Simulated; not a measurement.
# Charge state +1 of V_O in MgO (Fm-3m)

One charge state (+1) of a vacancy in MgO (Fm-3m), run in a cell of 54 host atoms with 1 O taken out.

Calculated with an electronic-structure code; plane-wave PAW DFT, r2SCAN; relaxation and single points of a defect supercell at fixed charge in a uniform background.

## (1) The starting structure

The cell holds 53 atoms: 27 Mg and 26 O. Its edges and angles: a = 8.925 Å, b = 8.925 Å, c = 8.925 Å, α = 60.0°, β = 60.0°, γ = 60.0°. It derives from MgO (space group Fm-3m). Nearest the centre at fractional (0.500, 0.500, 0.500): Mg46 at 2.10 Å, Mg50 at 2.10 Å, Mg34 at 2.10 Å, Mg28 at 2.10 Å, Mg44 at 2.10 Å, Mg32 at 2.10 Å, O29 at 2.98 Å, O12 at 2.98 Å. The cell carries charge +1.

As a file:

```xyz
53
Lattice="0.0000 6.3112 6.3112 6.3112 0.0000 6.3112 6.3112 6.3112 0.0000" Properties=species:S:1:pos:R:3 pbc="T T T"
Mg    0.0000    0.0000    0.0000
O     2.1037    2.1037    2.1037
Mg    2.1037    2.1037    0.0000
O     4.2075    4.2075    2.1037
Mg    4.2075    4.2075    0.0000
O     6.3112    6.3112    2.1037
Mg    2.1037    0.0000    2.1037
O     4.2075    2.1037    4.2075
Mg    4.2075    2.1037    2.1037
O     6.3112    4.2075    4.2075
Mg    6.3112    4.2075    2.1037
O     8.4150    6.3112    4.2075
Mg    4.2075    0.0000    4.2075
O     6.3112    2.1037    6.3112
Mg    6.3112    2.1037    4.2075
O     8.4150    4.2075    6.3112
Mg    8.4150    4.2075    4.2075
O    10.5187    6.3112    6.3112
Mg    0.0000    2.1037    2.1037
O     2.1037    4.2075    4.2075
Mg    2.1037    4.2075    2.1037
O     4.2075    6.3112    4.2075
Mg    4.2075    6.3112    2.1037
O     6.3112    8.4150    4.2075
Mg    2.1037    2.1037    4.2075
O     4.2075    4.2075    6.3112
Mg    4.2075    4.2075    4.2075
Mg    6.3112    6.3112    4.2075
O     8.4150    8.4150    6.3112
Mg    4.2075    2.1037    6.3112
O     6.3112    4.2075    8.4150
Mg    6.3112    4.2075    6.3112
O     8.4150    6.3112    8.4150
Mg    8.4150    6.3112    6.3112
O    10.5187    8.4150    8.4150
Mg    0.0000    4.2075    4.2075
O     2.1037    6.3112    6.3112
Mg    2.1037    6.3112    4.2075
O     4.2075    8.4150    6.3112
Mg    4.2075    8.4150    4.2075
O     6.3112   10.5187    6.3112
Mg    2.1037    4.2075    6.3112
O     4.2075    6.3112    8.4150
Mg    4.2075    6.3112    6.3112
O     6.3112    8.4150    8.4150
Mg    6.3112    8.4150    6.3112
O     8.4150   10.5187    8.4150
Mg    4.2075    4.2075    8.4150
O     6.3112    6.3112   10.5187
Mg    6.3112    6.3112    8.4150
O     8.4150    8.4150   10.5187
Mg    8.4150    8.4150    8.4150
O    10.5187   10.5187   10.5187
```

The host's dielectric constants go in as inputs: 3.24 for the electrons alone, 10.37 with the ions, from a response run on this crystal (DFPT, PBEsol) at that run's own cell.

The cell's shortest repeat is 8.9 Å.

Spin is on, and the cell's moment is fixed at 1 μB.

## (2) Geometry, r2SCAN

Random displacements of about 0.05 Å break the site symmetry at the start, so that the relaxation can reach a distorted minimum if there is one. Forces are taken at one point at (¼, ¼, ¼). The cell holds 1 electron fewer than the neutral one, with a uniform background that keeps it neutral on the whole. The electron count is odd, so at least one spin is unpaired; this run locks the moment at 1 μB.

qp1_M1.relax/input.yaml

```yaml
crystal:
  lattice:
    - [0.0, 2.10374764, 2.10374764]
    - [2.10374764, 0.0, 2.10374764]
    - [2.10374764, 2.10374764, 0.0]
  atoms:
    - { symbol: Mg, position: [0.0, 0.0, 0.0] }
    - { symbol: O, position: [0.5, 0.5, 0.5] }
  supercell: [3, 3, 3]
  defects: [{ vacancy: 27 }]
total_charge: 1
basis:
  ecutwfc: 500
  xc_grid: 2
hamiltonian:
  xc: r2scan
  pseudopotentials: { kind: paw, paw: { folder: soft_1 } }
kpoints:
  mp_grid: { grid: [1, 1, 1], shift: [0.25, 0.25, 0.25] }
magnetization:
  spin_polarized: true
  initial_magnetization: 1
  spin_locking: { lock_magnetization: hard }
scf:
  occupations: { method: fixed }
  max_iter: 100
output:
  forces: true
  charged_corrections: { epsilon: 3.24, static_epsilon: 10.37 }
relax:
  f_tol: 0.02
  max_steps: 80
  random_displacement: { amplitude: 0.05, seed: 4054 }
checkpoint:
  write: "../qp1_M1.relax.run"
  compress: false
  write_wavefunctions: true
  write_every: 100000
```

Launch:

```sh
$ dft run input.yaml --threads 4 --pin off --max-ram 7536MiB --backend cpu --events-out ev --progress --plain --runs-dir out
```

Numbers of over 12 decimals in the logs are rounded to 6 here.

The log of the run:

```text
[... repeated set-up lines and file paths are left out, and long positions are rounded to six places ...]
Warning: This run holds its total moment fixed (magnetization.spin_locking.lock_magnetization: hard) and mixes its density by anderson or broyden (scf.mixing.algorithm, typed or taken by auto). [...]
Engine: dft, aarch64-unknown-linux-gnu
Pseudopotentials: kind: paw
Pseudopotential: Mg, paw, valence charge 10, recommended cutoff 500 eV (meta_gga), soft_1/Mg.paw
Pseudopotential: O, paw, valence charge 6, recommended cutoff 500 eV (meta_gga), soft_1/O.paw
Functional definition: r2SCAN
  parameter k0 = 0.174
  parameter k1 = 0.065
  parameter a1 = 4.9479
  exchange = r2scan_x(k0 = k0, k1 = k1, a1 = a1)
  correlation = r2scan_c
Crystal: 53 atoms, lattice volume = 502.776 Å³
Basis set: ecut = 500 eV, 12675 PW (Γ), exchange–correlation on 144×144×144 points (8 copies of the dense FFT grid, shifted against one another)
Bands: 266, of which v1, the nominal top of the filled ones, is band 213 counted from 1 (212 counted from 0)
Symmetry: 1 space group operations
k-points: 1
Non-local potential: Mg, projectors of the file, l = 0: 3, l = 1: 2, l = 2: 1
Non-local potential: O, projectors of the file, l = 0: 2, l = 1: 2, l = 2: 1
PAW form: soft (Blöchl's): semilocal exchange-correlation on the pseudo side does not see the compensation charge
PAW frozen core: Mg, regenerated for the run's functional (the file was generated under x = pbe(κ = 0.804, μ = 0.219515), c = pbe(β = 0.066725))
PAW frozen core: O, regenerated for the run's functional (the file was generated under x = pbe(κ = 0.804, μ = 0.219515), c = pbe(β = 0.066725))
PAW one-centre angular grid: Mg, 302 points (default); XC on 224 Gauss nodes
PAW one-centre angular grid: O, 302 points (default); XC on 160 Gauss nodes
Initial density: superposition of atomic densities (chi_scale 0.1, normalization cell, long waves kept (reshape's long-wave potential 0.30 eV rms))
Starting moments: Σ|m| = 1 μB on 53 of 53 sites
Initial wavefunctions: pseudopotential atomic-orbital guess
Functional: x = r2scan, c = r2scan; τ floored in thin density (d = 2e-4 eV/Å³)
SCF iter   1: F=—  HF=-66879.272576 eV  |F-HF|=—  |Δ(HF+E_count)|=         —  Δρ=4.39e-2 (↑3.99e-2 ↓4.39e-2)  dr2=1.86e1  dr2_τ=4.35e-1  dr2_m=7.99e-2  M=1.000 μB ∫|m|=1.057 μB  β_m=1.20  ethr=3.10e-3  ⟨swp⟩=5.0  Hψ=1534  notcnv=0  defer=100
preconditioner: auto → Resta (q_TF=auto, 2.653 Å⁻¹)  ε∞=3.0  [insulator: Δε(μ)=1.669 eV  Ē_g=16.809 eV  n_scr=168 (ndim 8)  ℏωp=23.9 eV  f_vac=0.000  ε∞_Penn≈3.0]
spin=Collinear: Resta preconditioning applied to the charge; magnetization (m = ρ↑ − ρ↓) channel mixes plain (no charge-response kernel on spin).
SCF iter   2: F=—  HF=-66884.941915 eV  |F-HF|=—  |Δ(HF+E_count)|=    5.67e0  Δρ=2.94e-2 (↑2.94e-2 ↓2.87e-2)  dr2=9.76e0  dr2_τ=8.46e-2  dr2_m=1.96e-3  M=1.000 μB ∫|m|=1.130 μB  β_m=1.20  ethr=3.10e-3  ⟨swp⟩=4.0  Hψ=1004  notcnv=0  defer=99  κ⁻¹=1.0e0(r=1)
SCF iter   3: F=—  HF=-66888.910304 eV  |F-HF|=—  |Δ(HF+E_count)|=    3.97e0  Δρ=9.22e-3 (↑8.37e-3 ↓9.22e-3)  dr2=1.00e0  dr2_τ=2.83e-2  dr2_m=8.63e-3  M=1.000 μB ∫|m|=1.097 μB  β_m=1.20  ethr=2.30e-3  ⟨swp⟩=2.0  Hψ=881  notcnv=0  defer=101  κ⁻¹=9.1e-2(r=2)
SCF iter   4: F=—  HF=-66889.921467 eV  |F-HF|=—  |Δ(HF+E_count)|=    1.01e0  Δρ=4.60e-3 (↑4.27e-3 ↓4.60e-3)  dr2=1.57e-1  dr2_τ=3.35e-3  dr2_m=1.38e-3  M=1.000 μB ∫|m|=1.093 μB  β_m=1.20  ethr=2.36e-4  ⟨swp⟩=3.5  Hψ=817  notcnv=0  defer=103  κ⁻¹=8.8e-3(r=3)
SCF iter   5: F=—  HF=-66889.992207 eV  |F-HF|=—  |Δ(HF+E_count)|=   7.07e-2  Δρ=2.08e-3 (↑2.08e-3 ↓1.78e-3)  dr2=3.23e-2  dr2_τ=5.58e-4  dr2_m=9.11e-4  M=1.000 μB ∫|m|=1.088 μB  β_m=1.20  ethr=3.68e-5  ⟨swp⟩=2.5  Hψ=864  notcnv=0  defer=103  κ⁻¹=3.9e-3(r=4)
SCF iter   6: F=—  HF=-66890.016162 eV  |F-HF|=—  |Δ(HF+E_count)|=   2.40e-2  Δρ=4.81e-4 (↑4.80e-4 ↓4.81e-4)  dr2=1.62e-3  dr2_τ=7.06e-5  dr2_m=3.61e-5  M=1.000 μB ∫|m|=1.086 μB  β_m=1.20  ethr=7.60e-6  ⟨swp⟩=3.0  Hψ=866  notcnv=0  defer=103  κ⁻¹=2.4e-4(r=5)
SCF iter   7: F=—  HF=-66890.020940 eV  |F-HF|=—  |Δ(HF+E_count)|=   4.78e-3  Δρ=3.16e-4 (↑3.16e-4 ↓3.15e-4)  dr2=6.26e-4  dr2_τ=3.02e-5  dr2_m=2.44e-6  M=1.000 μB ∫|m|=1.088 μB  β_m=1.20  ethr=3.81e-7  ⟨swp⟩=2.0  Hψ=961  notcnv=0  defer=103  κ⁻¹=3.8e-5(r=6)
SCF iter   8: F=—  HF=-66890.023562 eV  |F-HF|=—  |Δ(HF+E_count)|=   2.62e-3  Δρ=1.21e-4 (↑1.14e-4 ↓1.21e-4)  dr2=9.83e-5  dr2_τ=4.05e-6  dr2_m=1.15e-6  M=1.000 μB ∫|m|=1.089 μB  β_m=1.20  ethr=1.47e-7  ⟨swp⟩=2.0  Hψ=863  notcnv=0  defer=103  κ⁻¹=5.9e-6(r=7)
SCF iter   9: F=—  HF=-66890.023810 eV  |F-HF|=—  |Δ(HF+E_count)|=   2.48e-4  Δρ=3.32e-5 (↑3.32e-5 ↓3.22e-5)  dr2=7.78e-6  dr2_τ=2.57e-7  dr2_m=2.50e-7  M=1.000 μB ∫|m|=1.088 μB  β_m=1.20  ethr=2.35e-9  ⟨swp⟩=2.0  Hψ=1610  notcnv=0  κ⁻¹=1.4e-6(r=8)
SCF iter  10: F=—  HF=-66890.023825 eV  |F-HF|=—  |Δ(HF+E_count)|=   1.52e-5  Δρ=1.91e-5 (↑1.91e-5 ↓1.91e-5)  dr2=2.02e-6  dr2_τ=8.97e-8  dr2_m=4.20e-8  M=1.000 μB ∫|m|=1.088 μB  β_m=1.20  ethr=1.83e-9  ⟨swp⟩=3.5  Hψ=1170  notcnv=0  κ⁻¹=2.3e-7(r=8)
SCF iter  11: F=-66890.023837 eV  HF=-66890.023834 eV  |F-HF|=3.60e-6  |Δ(HF+E_count)|=   8.15e-6  Δρ=1.13e-5 (↑1.13e-5 ↓1.11e-5)  dr2=7.64e-7  dr2_τ=3.37e-8  dr2_m=3.73e-9  M=1.000 μB ∫|m|=1.088 μB  ethr=4.75e-10  ⟨swp⟩=3.0  Hψ=1004  notcnv=0
SCF 1 converged in 11 iterations: F = -66890.023837 eV  dr2 = 7.64e-7
  greatest PAW one-centre occupation: 1.000 electrons in one spin orbital (limit 2), on the Mg atom at site 26 (counted from 0), in its partial waves of l = 0
relax step   1: F+E_penalty+E_count = -66890.02383716 eV  Δ(F+E_penalty+E_count) = +0.000e0 eV  max|allowed force component| = 1.580e0 eV/Å  Δτ_max = 0.0000 Å  (11 SCF iters, dr2 threshold 1.00e-5 eV, accepted)
[... the SCF cycles and remarks between the steps are left out from here to the last step ...]
relax step   2: F+E_penalty+E_count = -66891.06284678 eV  Δ(F+E_penalty+E_count) = -1.039e0 eV  max|allowed force component| = 5.979e-1 eV/Å  Δτ_max = 0.1001 Å  (7 SCF iters, dr2 threshold 1.00e-4 eV, accepted)
relax step   3: F+E_penalty+E_count = -66891.33905243 eV  Δ(F+E_penalty+E_count) = -2.762e-1 eV  max|allowed force component| = 1.378e-2 eV/Å  Δτ_max = 0.0458 Å  (7 SCF iters, dr2 threshold 2.23e-5 eV, accepted)
iter 1 solved again at ethr=8.85e-10 eV; its pass at ethr=3.10e-3 eV (dr2=3.76e-6 eV) is discarded
SCF iter   1: F=—  HF=-66891.339048 eV  |F-HF|=—  |Δ(HF+E_count)|=         —  Δρ=2.03e-5 (↑2.03e-5 ↓1.89e-5)  dr2=3.76e-6  dr2_τ=1.43e-7  dr2_m=8.62e-8  M=1.000 μB ∫|m|=1.074 μB  β_m=1.20  ethr=8.85e-10  ⟨swp⟩=1.0  Hψ=1294  notcnv=0  defer=98
SCF iter   2: F=—  HF=-66891.339050 eV  |F-HF|=—  |Δ(HF+E_count)|=   2.29e-6  Δρ=1.44e-5 (↑1.39e-5 ↓1.44e-5)  dr2=2.13e-6  dr2_τ=6.37e-8  dr2_m=4.04e-9  M=1.000 μB ∫|m|=1.074 μB  β_m=1.20  ethr=8.85e-10  ⟨swp⟩=2.0  Hψ=513  notcnv=0  defer=98  κ⁻¹=1.0e0(r=1)
SCF iter   3: F=—  HF=-66891.339053 eV  |F-HF|=—  |Δ(HF+E_count)|=   2.45e-6  Δρ=5.92e-6 (↑5.92e-6 ↓5.50e-6)  dr2=3.91e-7  dr2_τ=8.60e-9  dr2_m=1.73e-8  M=1.000 μB ∫|m|=1.074 μB  β_m=1.20  ethr=5.01e-10  ⟨swp⟩=2.0  Hψ=716  notcnv=0  defer=98  κ⁻¹=1.6e-1(r=2)
SCF iter   4: F=—  HF=-66891.339053 eV  |F-HF|=—  |Δ(HF+E_count)|=   4.80e-7  Δρ=2.19e-6 (↑2.19e-6 ↓1.93e-6)  dr2=6.08e-8  dr2_τ=6.65e-10  dr2_m=1.12e-9  M=1.000 μB ∫|m|=1.074 μB  β_m=1.20  ethr=2.35e-11  ⟨swp⟩=2.0  Hψ=1730  notcnv=0  κ⁻¹=3.8e-2(r=3)
SCF iter   5: F=-66891.339053 eV  HF=-66891.339053 eV  |F-HF|=4.50e-9  |Δ(HF+E_count)|=   1.76e-8  Δρ=1.24e-6 (↑1.19e-6 ↓1.24e-6)  dr2=1.52e-8  dr2_τ=2.90e-10  dr2_m=4.01e-11  M=1.000 μB ∫|m|=1.074 μB  ethr=1.43e-11  ⟨swp⟩=3.0  Hψ=1188  notcnv=0
SCF 4 converged in 5 iterations: F = -66891.339053 eV  dr2 = 1.52e-8
relax step   4: F+E_penalty+E_count = -66891.33905326 eV  Δ(F+E_penalty+E_count) = -8.273e-7 eV  max|allowed force component| = 1.385e-2 eV/Å  Δτ_max = 0.0000 Å  (5 SCF iters, accepted)
NSCF: frozen V_eff on 1 k-points
the band table was solved once a step of the walk had ended and its energy, with any forces and stress, was formed, with the checks that follow a solve (2225 applications of the Hamiltonian). They found nothing against the state; [...]
iter 1 solved again at ethr=3.55e-12 eV; its pass at ethr=3.10e-3 eV (dr2=1.51e-8 eV) is discarded
SCF iter   1: F=—  HF=-66891.339053 eV  |F-HF|=—  |Δ(HF+E_count)|=         —  Δρ=1.24e-6 (↑1.18e-6 ↓1.24e-6)  dr2=1.51e-8  dr2_τ=2.89e-10  dr2_m=4.06e-11  M=1.000 μB ∫|m|=1.074 μB  β_m=1.20  ethr=3.55e-12  ⟨swp⟩=1.0  Hψ=1476  notcnv=0
SCF iter   2: F=-66891.339053 eV  HF=-66891.339053 eV  |F-HF|=2.97e-9  |Δ(HF+E_count)|=   2.85e-9  Δρ=8.73e-7 (↑8.73e-7 ↓8.61e-7)  dr2=8.23e-9  dr2_τ=1.50e-10  dr2_m=1.71e-12  M=1.000 μB ∫|m|=1.074 μB  ethr=3.55e-12  ⟨swp⟩=2.0  Hψ=965  notcnv=0
SCF 5 converged in 2 iterations: F = -66891.339053 eV  dr2 = 8.23e-9
NSCF: frozen V_eff on 1 k-points
the band table was solved once a step of the walk had ended and its energy, with any forces and stress, was formed, with the checks that follow a solve (1558 applications of the Hamiltonian). They found nothing against the state; [...]
SCF converged after 2 iterations
Stability not checked: this state was not tested for a lower state beside it, because the mixer in use, unlike msr1, does not test its closes by its own steps (another_mixer; see scf.mixing.algorithm and scf.lower_state_search)
Magnetization: 1.0000 μB (213.0000 up, 212.0000 down)
Absolute magnetization: 1.0672 μB (∫|ρ↑−ρ↓|, with the PAW one-centre terms)
Spin contamination: 0.0021 ħ² per cell (⟨S²⟩ above its minimum at these occupations)
Per-site moments (μB) at R_I (Å): [(2.1410409736761254e-5, 0.862120), (0.000393308, 0.866786), (0.000904827, 0.866413), [... 50 left out ...]
Free energy (F): -66891.339053 eV
Harris-Foulkes:  -66891.339053 eV  (|F-HF|=2.97e-9)
Internal energy: -66891.339053 eV  (E = F + TS)
E sigma→0 (E₀):  -66891.339053 eV
Fermi energy:    9.385353 (↑ 9.385353, ↓ 7.481438) eV
--- Per-component energies (eV) ---
  E_band       = -8499.677627
  E_kinetic    = 6418.912423
  E_local      = -46271.949124  (includes V_loc(G=0)·N_el)
  E_nonlocal   = 6607.078808
  E_hartree    = 15484.956811
  E_xc         = -2583.138746
  E_vxc        = -3721.255856  (∫ρ·V_xc dr)
  E_paw        = -12503.934593  (= ΣΔE_a)
  E_vpaw       = -2740.166367  (= ΣTr[D̂ρ^β])
  E_aug_tail   = 0.007283  (compensation charges beyond the density's cutoff)
  E_vtau       = 237.781922  (kinetic-family band-sum trace: ∫τ·v_τ [+ j·A + Jᵃ·Aᵃ] dr)
  E_ewald      = -34041.733829
  E_core_change = -1.538087  (= ΣΔE_core)
  E_smearing   = -0.000000  (= −TS)
  E_closure    = -0.000000  (closes the sum)
  E_deformation_potential = 18.141862  (in the stress; not in F)
  Σ components = -66891.339053   (vs F -66891.339053, Δ=0.00e0)
--- Forces (eV/Å), atoms counted from 1 ---
  atom   1  Mg    -0.00491895     0.00755769    -0.00092931
  atom   2  O      0.00268338    -0.00223163     0.00123343
  [... 9 atoms left out ...]
  atom  12  O      0.00461571    -0.00273396    -0.00038281
  [... 3 atoms left out ...]
  atom  16  O      0.00755212    -0.00892294    -0.00073164
  [... 11 atoms left out ...]
  atom  28  Mg    -0.00090682    -0.01039964    -0.01210071
  atom  29  O      0.00145681     0.00419030    -0.00035771
  [... 1 atom left out ...]
  atom  31  O     -0.00139643    -0.01359208     0.00494066
  atom  32  Mg     0.00230699    -0.00387851     0.00343168
  [... 1 atom left out ...]
  atom  34  Mg     0.00341214    -0.00179105     0.00892343
  [... 9 atoms left out ...]
  atom  44  Mg    -0.01117420    -0.00432652     0.00181648
  [... 1 atom left out ...]
  atom  46  Mg     0.00414022     0.01365886     0.00611453
  [... 3 atoms left out ...]
  atom  50  Mg     0.00061235     0.00015781     0.00555807
  [... 3 atoms left out ...]
  max |Σ_I F_I| component: 1.21e-2 eV/Å
--- Charged-cell corrections in eV (Makov–Payne, q = +1.000 e, ε = 10.370) ---
  F (periodic)     = -66891.339053  (uncorrected; the corrections below are reported, never added to it)
  E_corr1          = +0.252188  (monopole, q²α_M/2εL)
  F Makov-Payne    = -66891.086865  (F + E_corr1; no measured alignment; for a localised charge, not one spread in a band: unchecked)
  no potential alignment in this run, which stands beside a crystal: run the host's input off dft write-host-input, and read the two finished runs by dft place-levels (neither reads a slab, a wire or a sheet, whose cell leaves a vacuum)
--- Band table (eV) ---
  k-point 0 ↑: bands = ["-67.5081", "-67.5071", "-67.5062", "-67.5042", [... 258 left out ...] "20.9647", "21.1640", "21.1648", "21.2590"]
  k-point 0 ↓: bands = ["-67.5008", "-67.4999", "-67.4990", "-67.4970", [... 258 left out ...] "20.9872", "21.1768", "21.1775", "21.2774"]
--- Relaxed structure (4 steps of the walk, 4 accepted, 0 SCFs on fresh bases) ---
  F+E_penalty+E_count = -66891.33905326 eV   max|allowed force component| = 1.385e-2 eV/Å
  atoms:
    - { symbol: Mg, position: [-0.000189, -3.149825449632862e-5, -0.000261] }
    - { symbol: O, position: [0.166402, 0.166238, 0.166311] }
    [... 9 atoms left out ...]
    - { symbol: O, position: [0.169279, 0.499765, 0.830498] }
    [... 3 atoms left out ...]
    - { symbol: O, position: [0.169381, 0.830338, 0.499847] }
    [... 11 atoms left out ...]
    - { symbol: Mg, position: [0.325367, 0.325214, 0.674376] }
    - { symbol: O, position: [0.499904, 0.499872, 0.830355] }
    [... 1 atom left out ...]
    - { symbol: O, position: [0.499933, 0.830347, 0.169308] }
    - { symbol: Mg, position: [0.325230, 0.674370, 0.325175] }
    [... 1 atom left out ...]
    - { symbol: Mg, position: [0.325264, 0.674382, 0.674584] }
    [... 9 atoms left out ...]
    - { symbol: Mg, position: [0.674389, 0.325242, 0.325267] }
    [... 1 atom left out ...]
    - { symbol: Mg, position: [0.674470, 0.325327, 0.674352] }
    [... 3 atoms left out ...]
    - { symbol: Mg, position: [0.674500, 0.674471, 0.325288] }
    [... 3 atoms left out ...]
```

Elapsed: 98 s, on 4 threads of Arm Neoverse V2, shared host; peak memory 2.4 GiB.

Relaxation path:

```csv
step,energy less that of the first step (eV),largest force component (eV/Å)
1,0.0000,1.5795
2,-1.0390,0.5979
3,-1.3152,0.0138
4,-1.3152,0.0138
```

The atoms that moved most (Å, from the sites as typed, ahead of the random displacement, the mean shift of all atoms taken out):

```csv
atom,dx,dy,dz,length
Mg34,0.101,0.001,-0.001,0.101
Mg32,-0.001,-0.101,-0.001,0.101
Mg50,0.001,0.001,0.100,0.100
Mg28,0.000,0.000,-0.100,0.100
Mg44,-0.100,0.000,-0.001,0.100
Mg46,0.000,0.100,0.000,0.100
O31,0.000,0.018,-0.018,0.025
O16,-0.018,0.018,0.000,0.025
```

The largest force component ends at 0.0138 eV/Å, within the tolerance of 0.02 eV/Å. The energy fell by 1.32 eV, counted from the randomly displaced start.

The atoms nearest to the centre after the run:

```csv
atom,distance (Å)
Mg46,2.202
Mg34,2.202
Mg50,2.202
Mg28,2.205
Mg44,2.206
Mg32,2.206
O29,2.948
O33,2.948
O45,2.948
O16,2.950
O31,2.950
O24,2.951
O12,2.951
O43,2.951
O39,2.951
O10,2.953
```

(Part 1 of 2 ends here.)

[Logs are printed without paths, hosts, clocks, repeated set-up lines and the standing remarks that a program may print on its own settings, such as how far it seeks lower states.]

[Hosts, paths, dates, database ids (printed as entryN), source tags and the programs' standing remarks are cut or masked in the printed files.]

[A defect's name tells the site on which it was built; relaxed atoms can leave that site.]

[For some hosts the program warned that the k-mesh of the response run may be too coarse for force constants and the static dielectric constant; such warnings are not shown here.]
